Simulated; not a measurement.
# Ba2ZnP2: which shell does photoemission see at 21.2 and 60 eV? (LDA)

The valence band of Ba2ZnP2 mixes several shells. Work out by hand which one leads the spectrum's area at each photon energy.

Filled states come from the projected DOS of the program (LDA, plane waves); cross sections σ and asymmetry parameters β are those of free atoms in a Dirac–Hartree–Slater calculation. A shell's area is states × σ × angular factor, which is 1 − β·P₂(cos θ)/2 for unpolarised light, with θ = 90° from the beam and P₂ = -0.500. A star marks states left over by the projection.

**At 21.2 eV** (states counted from 11.2 eV below the zero; other shells add 0.34 to the products' sum of 23.3):

| shell | filled states a cell | cross section (Mb an electron) | β | angular factor | product | share by hand (%) | share in the simulated spectrum (%) |
| --- | --- | --- | --- | --- | --- | --- | --- |
| Ba 5p | 0.00 | 0 | 0.00 | 1.00 | 0 | 0 | 0 |
| Zn 3d | 19.90 | 0.394 | 0.01 | 1.00 | 7.87 | 34 | 34 |
| P 3s | 6.81 | 0.0746 | 2.00 | 1.50 | 0.761 | 3 | 3 |
| P 3p | 18.67 | 0.396 | 1.63 | 1.41 | 10.4 | 45 | 45 |
| Ba 5d* | 1.33 | 2.43 | 0.80 | 1.20 | 3.89 | 17 | 17 |

**At 60 eV** (states counted from 29.0 eV below the zero; other shells add 0.97 to the products' sum of 30.1):

| shell | filled states a cell | cross section (Mb an electron) | β | angular factor | product | share by hand (%) | share in the simulated spectrum (%) |
| --- | --- | --- | --- | --- | --- | --- | --- |
| Ba 5p | 22.79 | 0.129 | 0.61 | 1.15 | 3.37 | 11 | 11 |
| Zn 3d | 19.93 | 0.934 | 0.19 | 1.05 | 19.5 | 65 | 65 |
| P 3s | 7.16 | 0.176 | 2.00 | 1.50 | 1.89 | 6 | 6 |
| P 3p | 19.20 | 0.168 | 1.16 | 1.29 | 4.17 | 14 | 14 |
| Ba 5d* | 1.33 | 0.0747 | 1.91 | 1.48 | 0.147 | 0 | 0 |

P 3p leads at 21.2 eV and Zn 3d at 60 eV. Between the two energies σ of P 3p changes by a factor 0.43 and that of Zn 3d by 2.4, so their ratio moves 5.6-fold in favour of the second. The simulated spectrum uses the same rule on the energy-resolved DOS, so the two share columns agree within a few points.

The angular factor decides the lead at one of the energies. Only crystals where the two columns agree within 4 points and the lead is clear are worked in this form. Free-atom cross sections ignore the solid's final states, no escape depth or background enters, and the count of states a shell hangs on the projection.

Cost of the run (SCF, bands and DOS, LDA, Ba2ZnP2, 10 atoms, k-mesh 6×6×6, cutoff 420 eV, dense mesh 10×10×10): 82 s of wall time on 4 threads of Arm Neoverse V2, shared host.
